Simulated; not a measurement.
## MnS2 monolayer: which magnetic order is lowest

Aim: find out whether MnS2 monolayer carries moments, and which collinear order costs least.

Main program and level: unnamed code; PBEsol with U = 2.4 eV on Mn d; plane-wave spin-polarised DFT, collinear, PAW, relaxation of atoms; PAW set soft_1.

## (1) The starting structure

The cell holds 3 atoms: 1 Mn and 2 S. Its edges and angles: a = 3.362 Å, b = 3.362 Å, c = 17.614 Å, α = 90.0°, β = 90.0°, γ = 120.0°. It derives from MnS2. one layer cut from the bulk crystal, unrelaxed, 15 A of vacuum. Vacuum lies along c.

## (2) A first, coarse relaxation

The atoms that the input leaves free are moved downhill until their forces fall under the threshold; the cell stays fixed.

Input file input.yaml:

```yaml
crystal:
  lattice:
    - [3.362158, 0.0, 0.0]
    - [-1.681079, 2.911714, 0.0]
    - [0.0, 0.0, 17.614128]
  atoms:
    - { symbol: Mn, position: [0.0, 0.0, 0.5], spin: 4.5 }
    - { symbol: S, position: [0.333333, 0.666667, 0.574205] }
    - { symbol: S, position: [0.666667, 0.333333, 0.425795] }
magnetization:
  spin_polarized: true
kpoints:
  mp_grid: { grid: [6, 6, 1] }
hamiltonian:
  xc: pbesol
  hubbard:
    sites: [{ species: Mn, l: d, u_eff: 2.4 }]
    projectors: ortho-atomic
  pseudopotentials: { kind: paw, paw: { folder: soft_1 }, xc_functional: pbe }
scf:
  occupations: { method: fermi_dirac, width: 0.1 }
  lower_state_search: "off"
relax:
  adjacent_minimum: "off"
  f_tol: 0.05
  max_steps: 40
```

The run is started by

```bash
$ dft run input.yaml --threads 4 --pin off --max-ram 8192MiB --backend cpu --events-out ev --progress --plain --runs-dir out
```

Numbers of over 12 decimals in the logs are rounded to 6 here.

The log of the run:

```text
Warning: the atoms were moved onto the symmetric positions of the space group found under crystal.symmetry.tolerance 1.0e-5 (fractional; no operation is sought that the atoms, as they stand in a round, miss by more than twice it, and no atom is moved by as much as it), and the run uses the moved positions. Before a round's move an operation carried an atom to 3.36e-6 Å from where it should land, the largest such dist [...]
Engine: dft, aarch64-unknown-linux-gnu
Pseudopotentials: kind: paw
Pseudopotential: Mn, paw, valence charge 15, recommended cutoff 420 eV (normal), soft_1/Mn.paw
Pseudopotential: S, paw, valence charge 6, recommended cutoff 420 eV (normal), soft_1/S.paw
Functional definition: PBEsol
  exchange = pbesol_x
  correlation = pbesol_c
Crystal: 3 atoms, lattice volume = 172.436 Å³
Basis set: ecut = 420 eV, 3383 PW (Γ), exchange–correlation on 48×48×240 points (8 copies of the dense FFT grid, shifted against one another)
Bands: 20, of which v1, the nominal top of the filled ones, is band 14 counted from 1 (13 counted from 0)
Symmetry: 12 space group operations
Space group: P-3m1 (ITA 164), of the structure as read, at distance tolerance 5.6e-5 Å
Magnetic group: BNS 164.85 (UNI 1315), of the structure as read, at distance tolerance 5.6e-5 Å
k-points: 7 of 36
Non-local potential: Mn, projectors of the file, l = 0: 3, l = 1: 2, l = 2: 3, l = 3: 1
Non-local potential: S, projectors of the file, l = 0: 2, l = 1: 2, l = 2: 1
PAW form: soft (Blöchl's): semilocal exchange-correlation on the pseudo side does not see the compensation charge
PAW frozen core: Mn, regenerated for the run's functional, and the local potential with it (the file was generated under x = pbe(κ = 0.804, μ = 0.219515), c = pbe(β = 0.066725))
PAW frozen core: S, regenerated for the run's functional, and the local potential with it (the file was generated under x = pbe(κ = 0.804, μ = 0.219515), c = pbe(β = 0.066725))
PAW one-centre angular grid: Mn, 590 points (default); XC on 64 Gauss nodes
PAW one-centre angular grid: S, 110 points (default); XC on 64 Gauss nodes
Initial density: superposition of atomic densities (neutral atoms: chi_scale 0, normalization atom)
Starting moments: Σ|m| = 4.5 μB on 1 of 3 sites
Initial wavefunctions: pseudopotential atomic-orbital guess
Functional: x = pbesol(κ = 0.804, μ = 0.123457), c = pbesol(β = 0.046)
SCF iter   1: F=—  HF=-5638.349471 eV  |F-HF|=—  |Δ(HF+E_count)|=         —  Δρ=2.38e-2 (↑2.38e-2 ↓1.75e-2)  dr2=9.01e-1  dr2_m=4.99e-1  M=3.035 μB ∫|m|=4.377 μB  β_m=0.30  ethr=3.10e-3  ⟨swp⟩=11.4  Hψ=2105  notcnv=0
Mixer restart at iter 1: flushing history
preconditioner: auto → none  [insulator: Δε(μ)=0.427 eV  Ē_g=10.003 eV  σ=0.100 eV  W_gap=0.66  n_scr=10 (ndim 8)  ℏωp=12.3 eV  f_vac=0.643  D(μ)=0.38/eV (n_scr^D=2)  ε∞_Penn≈2.5]
spin-set hold released at iteration 1 (the charge has settled, or the pull on large starting moments outlasts its swing): the magnetisation degrees of freedom join the quasi-Newton model from the next iteration; the mixer history was flushed
SCF iter   2: F=—  HF=-5638.389544 eV  |F-HF|=—  |Δ(HF+E_count)|=   4.01e-2  Δρ=1.64e-2 (↑9.50e-3 ↓1.64e-2)  dr2=3.33e-1  dr2_m=2.09e-1  M=3.049 μB ∫|m|=4.322 μB  β_m=0.40  ethr=3.10e-3  ⟨swp⟩=2.7  Hψ=577  notcnv=0  defer=6
SCF iter   3: F=—  HF=-5638.589635 eV  |F-HF|=—  |Δ(HF+E_count)|=   2.00e-1  Δρ=1.82e-2 (↑1.82e-2 ↓6.85e-3)  dr2=6.31e-1  dr2_m=1.85e-1  M=3.007 μB ∫|m|=4.238 μB  β_m=0.42  ethr=1.23e-3  ⟨swp⟩=4.3  Hψ=666  notcnv=0  defer=7
SCF iter   4: F=—  HF=-5638.632806 eV  |F-HF|=—  |Δ(HF+E_count)|=   4.32e-2  Δρ=7.15e-3 (↑2.82e-3 ↓7.15e-3)  dr2=7.23e-2  dr2_m=3.62e-2  M=3.006 μB ∫|m|=4.108 μB  β_m=0.46  ethr=1.23e-3  ⟨swp⟩=3.3  Hψ=545  notcnv=0  defer=7
SCF iter   5: F=—  HF=-5638.662112 eV  |F-HF|=—  |Δ(HF+E_count)|=   2.93e-2  Δρ=2.77e-3 (↑2.77e-3 ↓2.08e-3)  dr2=2.79e-3  dr2_m=8.54e-3  M=3.001 μB ∫|m|=3.959 μB  β_m=0.69  ethr=2.68e-4  ⟨swp⟩=2.9  Hψ=487  notcnv=0  defer=4
SCF iter   6: F=—  HF=-5638.668606 eV  |F-HF|=—  |Δ(HF+E_count)|=   6.49e-3  Δρ=1.43e-3 (↑1.43e-3 ↓7.10e-4)  dr2=1.10e-3  dr2_m=1.65e-3  M=3.002 μB ∫|m|=3.877 μB  β_m=0.74  ethr=1.03e-5  ⟨swp⟩=2.4  Hψ=538  notcnv=0  defer=4
SCF iter   7: F=—  HF=-5638.669387 eV  |F-HF|=—  |Δ(HF+E_count)|=   7.80e-4  Δρ=2.03e-4 (↑2.03e-4 ↓8.97e-5)  dr2=4.50e-5  dr2_m=2.90e-5  M=3.003 μB ∫|m|=3.829 μB  β_m=0.85  ethr=4.08e-6  ⟨swp⟩=2.1  Hψ=443  notcnv=0  defer=4
SCF iter   8: F=-5638.669398 eV  HF=-5638.669399 eV  |F-HF|=1.44e-6  |Δ(HF+E_count)|=   1.25e-5  Δρ=3.68e-5 (↑1.70e-5 ↓3.68e-5)  dr2=2.76e-6  dr2_m=5.61e-7  M=3.003 μB ∫|m|=3.823 μB  ethr=1.67e-7  ⟨swp⟩=5.0  Hψ=930  notcnv=0
SCF 1 converged in 8 iterations: F = -5638.669398 eV  dr2 = 2.76e-6
[...]
relax step   1: F+E_penalty+E_count = -5638.66939791 eV  Δ(F+E_penalty+E_count) = +0.000e0 eV  max|allowed force component| = 3.637e-2 eV/Å  Δτ_max = 0.0000 Å  (8 SCF iters, dr2 threshold 6.25e-5 eV, accepted)
[...]
Starting moments: Σ|m| = 4.5 μB on 1 of 3 sites; this step starts from the density that it was given
[...]
SCF 2 converged in 6 iterations: F = -5638.669400 eV  dr2 = 1.12e-9
relax step   2: F+E_penalty+E_count = -5638.66940031 eV  Δ(F+E_penalty+E_count) = -2.393e-6 eV  max|allowed force component| = 3.597e-2 eV/Å  Δτ_max = 0.0000 Å  (6 SCF iters, accepted)
SCF converged after 6 iterations
Magnetization: 3.0030 μB (15.0015 up, 11.9985 down)
Absolute magnetization: 3.8241 μB (∫|ρ↑−ρ↓|, with the PAW one-centre terms)
Spin contamination: 0.2330 ħ² per cell (⟨S²⟩ above its minimum at these occupations)
Per-site moments (μB) at R_I (Å): [(3.136919, 0.965323), (-0.148079, 0.965323), (-0.148079, 0.965323)]
Free energy (F): -5638.669400 eV
Harris-Foulkes:  -5638.669400 eV  (|F-HF|=3.94e-9)
Internal energy: -5638.659636 eV  (E = F + TS)
E sigma→0 (E₀):  -5638.664518 eV
Entropy (-TS):   -0.009764 eV (-3.255 meV/atom)
Fermi energy:    -1.208310 eV
--- Per-component energies (eV) ---
  E_band       = -591.000964
  E_kinetic    = 526.208314
  E_local      = -15548.784081  (includes V_loc(G=0)·N_el)
  E_nonlocal   = 525.306661
  E_hartree    = 7288.065209
  E_xc         = -283.446695
  E_vxc        = -302.973334  (∫ρ·V_xc dr)
  E_hubbard    = 1.387437  (on-site DFT+U / exact-exchange correction)
  E_vhub       = -3.768398  (the Hubbard potential's part of the band-sum identity)
  E_paw        = -2479.729142  (= ΣΔE_a)
  E_vpaw       = -363.118397  (= ΣTr[D̂ρ^β])
  E_aug_tail   = 0.000095  (compensation charges beyond the density's cutoff)
  E_ewald      = 4332.039017
  E_core_change = 0.293549  (= ΣΔE_core)
  E_smearing   = -0.009764  (= −TS)
  E_closure    = -0.000000  (closes the sum)
  Σ components = -5638.669400   (vs F -5638.669400, Δ=0.00e0)
--- Forces (eV/Å), atoms counted from 1 ---
  atom   1  Mn     0.00000000     0.00000000     0.00000000
  atom   2  S      0.00000000    -0.00000000    -0.03597451
  atom   3  S     -0.00000000     0.00000000     0.03597451
  max |Σ_I F_I| component: 1.05e-30 eV/Å
Occupation matrices written to <dir>
--- Relaxed structure (2 steps of the walk, 2 accepted, 0 SCFs on fresh bases) ---
  F+E_penalty+E_count = -5638.66940031 eV   max|allowed force component| = 3.597e-2 eV/Å
  atoms:
    - { symbol: Mn, position: [0.0, 0.0, 0.5] }
    - { symbol: S, position: [0.333333, 0.666667, 0.574205] }
    - { symbol: S, position: [0.666667, 0.333333, 0.425795] }
```

It took 2.5 s on 4 threads of Arm Neoverse V1, shared host; peak memory 0.42 GiB; 7.5 s of CPU time.

Hardly anything moved in the relaxation; the energy changed by under 0.2 meV an atom.

## (3) Relaxation

input.yaml, the sections that differ from step 2:

```yaml
crystal:
  lattice:
    - [3.36215786, 0.0, 0.0]
    - [-1.68107893, 2.91171412, 0.0]
    - [0.0, 0.0, 17.614128]
  atoms:
    - { symbol: Mn, position: [0.0, 0.0, 0.5], spin: 4.5 }
    - { symbol: S, position: [0.33333333, 0.66666667, 0.574205] }
    - { symbol: S, position: [0.66666667, 0.33333333, 0.425795] }
kpoints:
  mp_grid: { grid: [10, 10, 1] }
relax:
  adjacent_minimum: "off"
  f_tol: 0.01
  max_steps: 60
# magnetization, hamiltonian, scf: as in step 2
```

The log of the run:

```text
[...]
Crystal: 3 atoms, lattice volume = 172.436 Å³
Basis set: ecut = 420 eV, 3383 PW (Γ), exchange–correlation on 48×48×240 points (8 copies of the dense FFT grid, shifted against one another)
Bands: 20, of which v1, the nominal top of the filled ones, is band 14 counted from 1 (13 counted from 0)
[... 1 set-up line as in the run before ...]
[...]
k-points: 14 of 100
[...]
Starting moments: Σ|m| = 4.5 μB on 1 of 3 sites
[...]
SCF iter   1: F=—  HF=-5638.359189 eV  |F-HF|=—  |Δ(HF+E_count)|=         —  Δρ=2.35e-2 (↑2.35e-2 ↓1.75e-2)  dr2=8.77e-1  dr2_m=4.96e-1  M=3.030 μB ∫|m|=4.391 μB  β_m=0.30  ethr=3.10e-3  ⟨swp⟩=11.1  Hψ=4194  notcnv=0
[...]
SCF iter   9: F=-5638.683528 eV  HF=-5638.683528 eV  |F-HF|=8.56e-9  |Δ(HF+E_count)|=   6.49e-7  Δρ=5.66e-6 (↑5.66e-6 ↓4.14e-6)  dr2=3.90e-8  dr2_m=2.50e-8  M=3.003 μB ∫|m|=3.822 μB  ethr=9.26e-9  ⟨swp⟩=5.4  Hψ=1972  notcnv=0
SCF 1 converged in 9 iterations: F = -5638.683528 eV  dr2 = 3.90e-8
[...]
relax step   1: F+E_penalty+E_count = -5638.68352811 eV  Δ(F+E_penalty+E_count) = +0.000e0 eV  max|allowed force component| = 2.185e-2 eV/Å  Δτ_max = 0.0000 Å  (9 SCF iters, dr2 threshold 2.50e-6 eV, accepted)
[...]
SCF 2 converged in 6 iterations: F = -5638.683572 eV  dr2 = 6.26e-9
relax step   2: F+E_penalty+E_count = -5638.68357227 eV  Δ(F+E_penalty+E_count) = -4.415e-5 eV  max|allowed force component| = 4.876e-3 eV/Å  Δτ_max = 0.0016 Å  (6 SCF iters, accepted)
SCF converged after 6 iterations
Magnetization: 3.0029 μB (15.0014 up, 11.9986 down)
Absolute magnetization: 3.8181 μB (∫|ρ↑−ρ↓|, with the PAW one-centre terms)
[...]
Per-site moments (μB) at R_I (Å): [(3.133683, 0.964945), (-0.147244, 0.964945), (-0.147244, 0.964945)]
Free energy (F): -5638.683572 eV
[...]
Internal energy: -5638.673800 eV  (E = F + TS)
E sigma→0 (E₀):  -5638.678686 eV
Entropy (-TS):   -0.009772 eV (-3.257 meV/atom)
Fermi energy:    -1.283190 eV
[...]
--- Forces (eV/Å), atoms counted from 1 ---
  atom   1  Mn    -0.00000000    -0.00000000     0.00000000
  atom   2  S      0.00000000     0.00000000    -0.00487562
  atom   3  S      0.00000000    -0.00000000     0.00487562
  max |Σ_I F_I| component: 2.31e-18 eV/Å
Occupation matrices written to <dir>
--- Relaxed structure (2 steps of the walk, 2 accepted, 0 SCFs on fresh bases) ---
  F+E_penalty+E_count = -5638.68357227 eV   max|allowed force component| = 4.876e-3 eV/Å
  atoms:
    - { symbol: Mn, position: [0, 0, 0.5] }
    - { symbol: S, position: [0.333333, 0.666667, 0.574112] }
    - { symbol: S, position: [0.666667, 0.333333, 0.425888] }
```

The job ended after 3.2 s (4 threads; peak memory 0.48 GiB; 11 s of CPU time).

No atom moved by 0.005 Å in the relaxation.

## (4) Start 1: ferro +

The density is converged from the given moments; the state reached depends on that start.

All moments start parallel, the simplest order.

input.yaml, the sections that differ from step 3:

```yaml
crystal:
  lattice:
    - [3.36215786, 0.0, 0.0]
    - [-1.68107893, 2.91171412, 0.0]
    - [0.0, 0.0, 17.614128]
  atoms:
    - { symbol: Mn, position: [0.0, 0.0, 0.5], spin: 4.5 }
    - { symbol: S, position: [0.33333333, 0.66666667, 0.57411165] }
    - { symbol: S, position: [0.66666667, 0.33333333, 0.42588835] }
scf:
  occupations: { method: fermi_dirac, width: 0.1 }
checkpoint:
  write: ground.run
  compress: false
  write_wavefunctions: false
  write_every: 100000
# magnetization, kpoints, hamiltonian: as in step 3
# relax: removed
```

The log of the run:

```text
[...]
Crystal: 3 atoms, lattice volume = 172.436 Å³
Basis set: ecut = 420 eV, 3383 PW (Γ)
Bands: 20, of which v1, the nominal top of the filled ones, is band 14 counted from 1 (13 counted from 0)
[... 1 set-up line as in the run before ...]
[...]
k-points: 14 of 100
[...]
Starting moments: Σ|m| = 4.5 μB on 1 of 3 sites
[...]
SCF iter   1: F=—  HF=-5638.051606 eV  |F-HF|=—  |Δ(HF+E_count)|=         —  Δρ=2.80e-2 (↑2.80e-2 ↓2.18e-2)  dr2=8.41e-1  dr2_m=8.20e-1  M=3.034 μB ∫|m|=4.304 μB  β_m=0.30  ethr=3.10e-3  ⟨swp⟩=11.0  Hψ=4183  notcnv=0
[...]
SCF iter   9: F=—  HF=-5638.667550 eV  |F-HF|=—  |Δ(HF+E_count)|=   8.03e-3  Δρ=3.38e-3 (↑3.33e-3 ↓3.38e-3)  dr2=3.66e-5  dr2_m=1.78e-2  M=3.003 μB ∫|m|=3.990 μB  β_m=0.30  ethr=5.58e-8  ⟨swp⟩=3.3  Hψ=1181  notcnv=0  defer=13
[...]
spin-set hold released at iteration 9 (site moments contracting): the magnetisation degrees of freedom join the quasi-Newton model from the next iteration; the mixer history was flushed
SCF iter  10: F=—  HF=-5638.672679 eV  |F-HF|=—  |Δ(HF+E_count)|=   5.13e-3  Δρ=2.87e-3 (↑2.87e-3 ↓2.73e-3)  dr2=3.55e-5  dr2_m=1.24e-2  M=3.003 μB ∫|m|=3.967 μB  β_m=0.47  ethr=5.58e-8  ⟨swp⟩=3.1  Hψ=1136  notcnv=0  defer=12
[...]
SCF iter  16: F=-5638.683572 eV  HF=-5638.683572 eV  |F-HF|=1.31e-9  |Δ(HF+E_count)|=   7.32e-7  Δρ=3.28e-6 (↑3.28e-6 ↓1.68e-6)  dr2=1.22e-8  dr2_m=7.74e-9  M=3.003 μB ∫|m|=3.818 μB  ethr=3.70e-10  ⟨swp⟩=4.0  Hψ=1495  notcnv=0
SCF 1 converged in 16 iterations: F = -5638.683572 eV  dr2 = 1.22e-8
[...]
SCF converged after 16 iterations
Magnetization: 3.0029 μB (15.0014 up, 11.9986 down)
Absolute magnetization: 3.8180 μB (∫|ρ↑−ρ↓|, with the PAW one-centre terms)
[...]
Per-site moments (μB) at R_I (Å): [(3.133639, 0.964945), (-0.147239, 0.964945), (-0.147239, 0.964945)]
Free energy (F): -5638.683572 eV
[...]
Internal energy: -5638.673800 eV  (E = F + TS)
E sigma→0 (E₀):  -5638.678686 eV
Entropy (-TS):   -0.009771 eV (-3.257 meV/atom)
Fermi energy:    -1.283248 eV
[...]
Occupation matrices written to <dir>
```

Wall time 2.4 s (4 threads); peak memory 0.45 GiB.

Site moment by atom:

```csv
atom,site moment (μB)
Mn1,3.13
S2,-0.15
S3,-0.15
```

The run ends ferromagnetic, with moments up to 3.13 μB.

## (5) Start 2: antiferro q=(0,1/2,0) +−

Wavevectors q are in fractions of the reciprocal vectors of the first cell as typed.

Opposed moments come next; the k mesh has the same density, so that energies compare.

To compare like with like, the orbital state of the lowest run so far is carried over.

This order needs a doubled cell of 6 atoms.

Input file input.yaml:

```yaml
crystal:
  lattice:
    - [3.36215786, 0.0, 0.0]
    - [-3.36215786, 5.82342824, 0.0]
    - [0.0, 0.0, 17.614128]
  atoms:
    - { symbol: Mn, position: [0.0, 0.0, 0.5], spin: 4.5 }
    - { symbol: Mn, position: [0.0, 0.5, 0.5], spin: -4.5 }
    - { symbol: S, position: [0.33333333, 0.333333335, 0.57411165] }
    - { symbol: S, position: [0.33333333, 0.833333335, 0.57411165] }
    - { symbol: S, position: [0.66666667, 0.166666665, 0.42588835] }
    - { symbol: S, position: [0.66666667, 0.666666665, 0.42588835] }
magnetization:
  spin_polarized: true
kpoints:
  mp_grid: { grid: [10, 5, 1] }
hamiltonian:
  xc: pbesol
  hubbard:
    occupation_matrices:
      a0_more:
        matrix:
          - [0.989, 0.0, 0.0, 0.0, 0.0]
          - [0.0, 0.8062, 0.0, 0.0, -0.1255]
          - [0.0, 0.0, 0.8062, -0.1255, 0.0]
          - [0.0, 0.0, -0.1255, 0.9051, 0.0]
          - [0.0, -0.1255, 0.0, 0.0, 0.9051]
      a0_less:
        matrix:
          - [0.0837, 0.0, 0.0, 0.0, 0.0]
          - [0.0, 0.2901, 0.0, 0.0, 0.1325]
          - [0.0, 0.0, 0.2901, 0.1325, 0.0]
          - [0.0, 0.0, 0.1325, 0.1903, 0.0]
          - [0.0, 0.1325, 0.0, 0.0, 0.1903]
    sites:
      - { site: 0, l: d, u_eff: 2.4, starting_ns: [{ spin: up, occupation_matrix: a0_more }, { spin: down, occupation_matrix: a0_less }] }
      - { site: 1, l: d, u_eff: 2.4, starting_ns: [{ spin: up, occupation_matrix: a0_less }, { spin: down, occupation_matrix: a0_more }] }
    projectors: ortho-atomic
  pseudopotentials: { kind: paw, paw: { folder: soft_1 }, xc_functional: pbe }
scf:
  occupations: { method: fermi_dirac, width: 0.1 }
  lower_state_search: "off"
checkpoint:
  write: ground.run
  compress: false
  write_wavefunctions: false
  write_every: 100000
```

The log of the run:

```text
[...]
Crystal: 6 atoms, lattice volume = 344.872 Å³
Basis set: ecut = 420 eV, 6743 PW (Γ)
Bands: 38, of which v1, the nominal top of the filled ones, is band 27 counted from 1 (26 counted from 0)
Symmetry: 4 space group operations
[...]
k-points: 18 of 50
[...]
Starting moments: Σ|m| = 9 μB on 2 of 6 sites
Starting magnetic order: antiferromagnet; a translation exchanges its spin sublattices: spin-degenerate at every k-point
[...]
the translation (0, 0.5, 0) carries every atom to within crystal.symmetry.tolerance of an atom of its element with the starting moment reversed, but both spin channels are solved: the dense FFT box has an odd point count along it
[...]
SCF iter   2: F=—  HF=-11276.797943 eV  |F-HF|=—  |Δ(HF+E_count)|=   3.74e-1  Δρ=2.01e-2 (↑2.01e-2 ↓2.01e-2)  dr2=1.06e0  dr2_m=1.13e0  M=-0.000 μB ∫|m|=7.755 μB  β_m=0.30  ethr=3.09e-3  ⟨swp⟩=2.1  Hψ=1715  notcnv=0
[...]
spin=Collinear: Resta preconditioning applied to the charge; magnetization (m = ρ↑ − ρ↓) channel mixes plain (no charge-response kernel on spin).
SCF iter   3: F=—  HF=-11276.957401 eV  |F-HF|=—  |Δ(HF+E_count)|=   1.59e-1  Δρ=1.57e-2 (↑1.57e-2 ↓1.57e-2)  dr2=3.74e-1  dr2_m=7.03e-1  M=0.000 μB ∫|m|=7.713 μB  β_m=0.30  ethr=1.96e-3  ⟨swp⟩=2.4  Hψ=1946  notcnv=0  defer=44
[...]
SCF iter  17: F=-11277.240167 eV  HF=-11277.240167 eV  |F-HF|=1.85e-9  |Δ(HF+E_count)|=  3.84e-10  Δρ=5.99e-7 (↑5.99e-7 ↓5.00e-7)  dr2=2.74e-9  dr2_m=3.19e-10  M=0.000 μB ∫|m|=7.396 μB  ethr=4.99e-11  ⟨swp⟩=1.0  Hψ=3284  notcnv=0
SCF 1 converged in 17 iterations: F = -11277.240167 eV  dr2 = 2.74e-9
[...]
SCF converged after 17 iterations
an eigenvalue changed by more than its tolerance at an iteration that met the thresholds in force, so the SCF went on 1 time: the last check found none over its tolerance
Magnetization: 0.0000 μB (27.0000 up, 27.0000 down)
Absolute magnetization: 7.3878 μB (∫|ρ↑−ρ↓|, with the PAW one-centre terms)
[...]
Per-site moments (μB) at R_I (Å): [(3.032861, 0.964945), (-3.032867, 0.964945), (0.045940, 0.964945), (-0.045937, 0.964945), (-0.045937, 0.964945), (0.045940, 0.964945)]
Free energy (F): -11277.240167 eV
[...]
Internal energy: -11277.213470 eV  (E = F + TS)
E sigma→0 (E₀):  -11277.226818 eV
Entropy (-TS):   -0.026696 eV (-4.449 meV/atom)
Fermi energy:    -1.438885 eV
[...]
--- Specified on-site occupations, and those of the state reported ---
  electrons in the specified blocks: 10.9122 specified, 10.9413 found
  site 0 (l=d) ↓: largest change of an orbital's occupation 0.0288; electrons 1.0445 specified, 1.0934 found; spectral distance 0.0315
  site 1 (l=d) ↑: largest change of an orbital's occupation 0.0288; electrons 1.0445 specified, 1.0934 found; spectral distance 0.0315
[...]
Occupation matrices written to <dir>
```

Run time: 16 s. Hardware: 4 threads; peak memory 0.96 GiB.

Site moment by atom:

```csv
atom,site moment (μB)
Mn1,3.03
Mn2,-3.03
S3,0.05
S4,-0.05
S5,-0.05
S6,0.05
```

The run ends antiferromagnetic, with moments up to 3.03 μB, 21.2 meV an atom above the first run in free energy.

## (6) The states side by side

Lowest of the starts tried; no proof of the ground state. Ranking, by row:

```csv
typed order,final state,order kept,energy over the lowest (meV an atom),energy (meV a magnetic atom),largest moment (μB),net moment (μB a cell),atoms
ferro +,ferromagnetic,yes,0,0,3.134,3.003,3
"antiferro q=(0,1/2,0) +-",antiferromagnetic,yes,21.16,63.49,3.033,0,6
```

## (7) Summary of results

| Item | Value |
| --- | --- |
| lowest state found | ferromagnetic (typed ferro +) |
| largest site moment in that state | 3.13 μB |
| net moment a cell in that state | 3 μB |
| next state | antiferromagnetic, 63.5 meV a magnetic atom higher |

What this shows: Of the runs that finished, the ferromagnetic state from the start «ferro +» lies lowest, with moments up to 3.13 μB, 63 meV a magnetic atom below the next, an antiferromagnetic state. The moments on Mn change by no more than 4 % between the orders, so they keep their size.

Caveats: Only 2 distinct collinear end states were compared; further patterns, canted and longer-period orders are not in the ranking.

[Logs and program files are shortened in this print: banners, set-up blocks, solver, clock and traceback lines can be left out without a mark of their own.]

[Logs are printed without paths, hosts, clocks, repeated set-up lines and the standing remarks that a program may print on its own settings, such as how far it seeks lower states.]

[Hosts, paths, dates, database ids (printed as entryN), source tags and the programs' standing remarks are cut or masked in the printed files.]

[Where a cell is said to come from a database of computed structures, the database is the Materials Project.]
